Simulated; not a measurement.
# Band gap of V2O5 (layers cut from the bulk crystal) from density functionals to GW, part 2 of 2

Wanted: a ladder of band gaps for V2O5 (layers cut from the bulk crystal), cheapest first.

Density functionals, hybrids and G0W0, plane waves, PAW. Known limits of the many-body steps: not at the basis limit; coarse mesh for a sheet; no spin polarisation; d states lean on the start.

So far. Step 2 (PBEsol on the 4×4×1 mesh): The gap is indirect, with the least direct gap 0.010 eV higher. Step 3 (PBEsol+SOC on the 4×4×1 mesh): The gap is that of PBEsol.

## Step 4: HSE06 on the 4×4×1 mesh

HSE06 mixes in a quarter of exact exchange at short range. Exchange couples all pairs of k points, which makes a full band path dear, so levels are read on the mesh and at chosen points.

This step: DFT, HSE06, plane waves, PAW; PAW set soft_1.

Contents of input.yaml:

```yaml
crystal:
  lattice:
    - [6.2321272406, 0.0138519239, 0.0]
    - [1.6050157544, 6.2422893518, 0.0]
    - [0.0, 0.0, 32.3]
  atoms:
    - { symbol: O, position: [0.6548563055, 0.8853358069, 0.4299229422] }
    - { symbol: O, position: [0.9652492083, 0.307019585, 0.4410496874] }
    - { symbol: O, position: [0.0088111111, 0.8787485282, 0.4777852016] }
    - { symbol: V, position: [0.7191148331, 0.8830084327, 0.4767225207] }
    - { symbol: V, position: [0.8686038878, 0.3376915269, 0.486295923] }
    - { symbol: O, position: [0.659620787, 0.1868788248, 0.4930962243] }
    - { symbol: O, position: [0.7583868568, 0.6100831308, 0.4948866658] }
    - { symbol: O, position: [0.3379892575, 0.5249390607, 0.5051133342] }
    - { symbol: O, position: [0.4367553273, 0.9481433666, 0.5069037757] }
    - { symbol: V, position: [0.2277722265, 0.7973306645, 0.513704077] }
    - { symbol: V, position: [0.3772612812, 0.2520137588, 0.5232774793] }
    - { symbol: O, position: [0.0875650032, 0.2562736632, 0.5222147984] }
    - { symbol: O, position: [0.131126906, 0.8280026064, 0.5589503126] }
    - { symbol: O, position: [0.4415198088, 0.2496863845, 0.5700770578] }
  periodic: [true, true, false]
kpoints:
  mp_grid: { grid: [4, 4, 1] }
  band_path:
    path:
      - [0.0, 0.0, 0.0]
      - [0.5, 0.0, 0.0]
      - [0.5, 0.5, 0.0]
      - [0.0, 0.5, 0.0]
      - [0.5, 0.4, 0.0]
      - [0.5, 0.45, 0.0]
    npoints: 1
hamiltonian:
  xc: hse06
  pseudopotentials: { kind: paw, paw: { folder: soft_1 } }
scf:
  occupations: { method: fixed }
  n_extra_bands: 8
output:
  eigenvalues: true
```

Started as:

```console
$ dft run input.yaml --threads 2 --pin off --max-ram 73728MiB --backend cuda --events-out ev --progress --plain --runs-dir out --devices 1 --max-vram 13GiB
```

Numbers of over 12 decimals in the logs are rounded to 6 here.

Output:

```text
[...]
GPUs: using 1 of 1 available (devices: 1).
[...]
davidson cushion auto → on  (no smearing: the cushion is to keep the highest requested band from converging to the state above it; pin scf.eigensolver.cushion to override)
[...]
GPU FFT provider: cuFFT
GPU libraries: cuBLAS 13.8.2, cuFFT 12.4.0, cuSOLVER 12.3.4
Crystal: 14 atoms, lattice volume = 1255.840 Å³
Basis set: ecut = 420 eV, 24541 PW (Γ)
[...]
k-point 0: bands = [... 52 lower, -10.5050, -10.3712, -10.1558, -10.1180, -5.7196, -5.6644, -4.7716, -4.6843, ... 4 higher]
  k-point 1: bands = [... 52 lower, -10.5616, -10.3490, -10.0998, -10.0614, -5.7602, -5.7007, -4.8787, -4.6613, ... 4 higher]
  k-point 2: bands = [... 52 lower, -10.5124, -10.3234, -10.1206, -10.0788, -5.7922, -5.7496, -4.7916, -4.6366, ... 4 higher]
  k-point 9: bands = [... 52 lower, -10.5298, -10.3252, -10.2127, -9.9027, -6.1044, -6.0709, -5.0376, -4.8204, ... 4 higher]
  the weakly bound empty levels are not read free of the cell's end (exact_exchange)
[key lines of the parts left out:]
Free energy (F): -17322.733905 eV
Fermi energy:    -9.902674 eV
```

Run time: 2.8 min. Hardware: 1 × NVIDIA H100 80GB HBM3 (shared by 6 runs) with 2 threads of AMD EPYC 7R13 (Zen 3), shared host; peak memory 3.3 GiB.

Numbers from this step:

```yaml
gap: 3.795 eV
valence_top_at: S
conduction_bottom_at: k = (0.500, 0.400, 0.000)
least_direct_gap: 3.798 eV
ionisation_potential_top_face: 9.903 eV
electron_affinity_top_face: 6.108 eV
```

The gap stands +1.50 eV against PBEsol.

## Step 5: G0W0@PBEsol, 4×4×1 mesh, 1494 empty bands, screening to 65 eV, PAW set soft_1 files

G0W0 replaces the xc potential by the self-energy, built once from these orbitals. Only a window of levels is corrected, while the sums run over the empty bands that the input names. This step takes PAW set soft_1 files.

This step: G0W0 on PBEsol, plane waves, PAW; PAW set soft_1.

Edit input.yaml of step 4 so:

```diff
@@ -23,18 +23,13 @@
   mp_grid: { grid: [4, 4, 1] }
-  band_path:
-    path:
-      - [0.0, 0.0, 0.0]
-      - [0.5, 0.0, 0.0]
-      - [0.5, 0.5, 0.0]
-      - [0.0, 0.5, 0.0]
-      - [0.5, 0.4, 0.0]
-      - [0.5, 0.45, 0.0]
-    npoints: 1
 hamiltonian:
-  xc: hse06
-  pseudopotentials: { kind: paw, paw: { folder: soft_1 } }
+  xc: pbesol
+  pseudopotentials: { kind: paw, paw: { folder: soft_1 }, xc_functional: pbe }
 scf:
   occupations: { method: fixed }
-  n_extra_bands: 8
-output:
-  eigenvalues: true
+  convergence: { dr2_threshold: 1.0e-10 }
+gw:
+  n_empty_bands: 1494
+  ecut_chi: 65.0
+  qp_bands: [v4, c4]
+  qp_kpoints: band_edges
+  screening: { model: contour_deformation }
```

Output:

```text
GPUs: using 1 of 1 available (devices: 1).
[...]
GPU FFT provider: cuFFT
GPU libraries: cuBLAS 13.8.2, cuFFT 12.4.0, cuSOLVER 12.3.4
Crystal: 14 atoms, lattice volume = 1255.840 Å³
Basis set: ecut = 420 eV, 24541 PW (Γ)
Bands: 70, of which v1, the nominal top of the filled ones, is band 56 counted from 1 (55 counted from 0)
Symmetry: 2 space group operations
[...]
k-points: 10 of 16
[...]
9    56     -8.8783   -25.3679     3.9170   -20.9099  0.7079    -9.4276    -9.4192  root
     9    57     -6.5679   -15.6406    -6.2219   -23.8783  0.7102    -4.3389    -4.5520  root ?
     9    58     -6.5629   -15.8948    -5.9405   -23.8514  0.7135    -4.3398    -4.5469  root ?
     9    59     -5.4484   -16.6448    -5.5604   -24.2727  0.7080    -3.1619    -3.3810  root ?
     9    60     -5.2595   -16.3698    -5.4601   -23.8541  0.7013    -3.0157    -3.2354  root ?
[key lines of the parts left out:]
SCF converged after 21 iterations
Free energy (F): -17155.859067 eV
Fermi energy:    -8.878287 eV
```

Run time: 2.7 min. Hardware: 1 × NVIDIA H100 80GB HBM3 (shared by 6 runs) with 2 threads; peak memory 12 GiB; 4.3 min of CPU time.

Numbers from this step:

```yaml
bands_summed: 1550
plane_waves_in_the_screening_matrix: 1481
g0w0_gap_on_the_mesh: 4.867 eV
k_of_the_valence_top: -0.5, -0.5, 0
k_of_the_conduction_bottom: -0.5, -0.5, 0
starting_gap_on_the_mesh: 2.310 eV
least_direct_g0w0_gap_on_the_computed_points: 4.867 eV
```

The gap on the mesh goes from 2.31 eV to 4.87 eV, a correction of +2.56 eV. The program marks an edge row as in doubt. Between the two edge states, bare exchange in place of the xc potential would open the gap by 12.70 eV, and correlation takes back 10.14 eV.

## Step 6: Gap and cost by level

Times are wall times on 1 × NVIDIA H100 80GB HBM3 (shared by 6 runs) with 2 threads of AMD EPYC 7R13 (Zen 3), shared host, good to a factor of about two. G0W0 rows are gaps on the mesh, lowered by the amount that the mesh misses the start's edges, a rough step that assumes the same correction there, and left as they are where G0W0 moved an edge. Each GW time includes its own self-consistent start, and the row with a band path holds that path's cost.

| level | mesh | empty bands, cutoff | gap (eV) | least direct gap (eV) | time |
| --- | --- | --- | --- | --- | --- |
| PBEsol | 4×4×1 | - | 2.29 | 2.30 | 16 s |
| PBEsol+SOC | 4×4×1 | - | 2.29 | 2.30 | 15 s |
| HSE06 | 4×4×1 | - | 3.79 | 3.80 | 2.8 min |
| G0W0@PBEsol | 4×4×1 | 1494, 65 eV | 4.85 | - | 2.7 min |

## Step 7: What came out

- PBEsol: 2.29 eV
- PBEsol+SOC: 2.29 eV
- HSE06: 3.79 eV
- G0W0@PBEsol: 4.85 eV (1550 bands)
- how G0W0 is read: gap on the mesh, lowered by the amount that the mesh misses the start's edges, a rough step that assumes the same correction there
- known limits: not at the basis limit; coarse mesh for a sheet; no spin polarisation; d states lean on the start

In words: No functional comes within 0.25 eV of G0W0@PBEsol. Of the functionals, HSE06 lies nearest G0W0@PBEsol (−1.05 eV). Spin-orbit coupling changes the PBEsol gap by −0.0003 eV; only rows marked SOC hold it. Bands and cutoff are finite, so the gap is not at the basis limit. The miss can reach some tenths of an eV and take either sign; the mesh is an error of its own. The mesh in the plane is coarse for a sheet; gap and any exciton binding can still move on denser ones. The runs have no spin polarisation. For a closed low-spin shell that is the natural state; where a d or f shell is open it is a constraint, and the gap is then not the crystal's own. With d states at the gap, one-shot GW leans hard on its start. The program marks a band-edge row as in doubt, so the gap is less sure than its digits.

[Paths, hosts, dates, memory and timing lines, banners, echoed tables and standing remarks are left out of the program output.]

[Logs are printed without paths, hosts, clocks, repeated set-up lines and the standing remarks that a program may print on its own settings, such as how far it seeks lower states.]

[Runs of the session that timed out or met a known fault of the program may be left out.]

[Cells called generated may have been cut or substituted from an entry of the Crystallography Open Database or the Materials Project.]

[Hosts, paths, dates, database ids (printed as entryN), source tags and the programs' standing remarks are cut or masked in the printed files.]
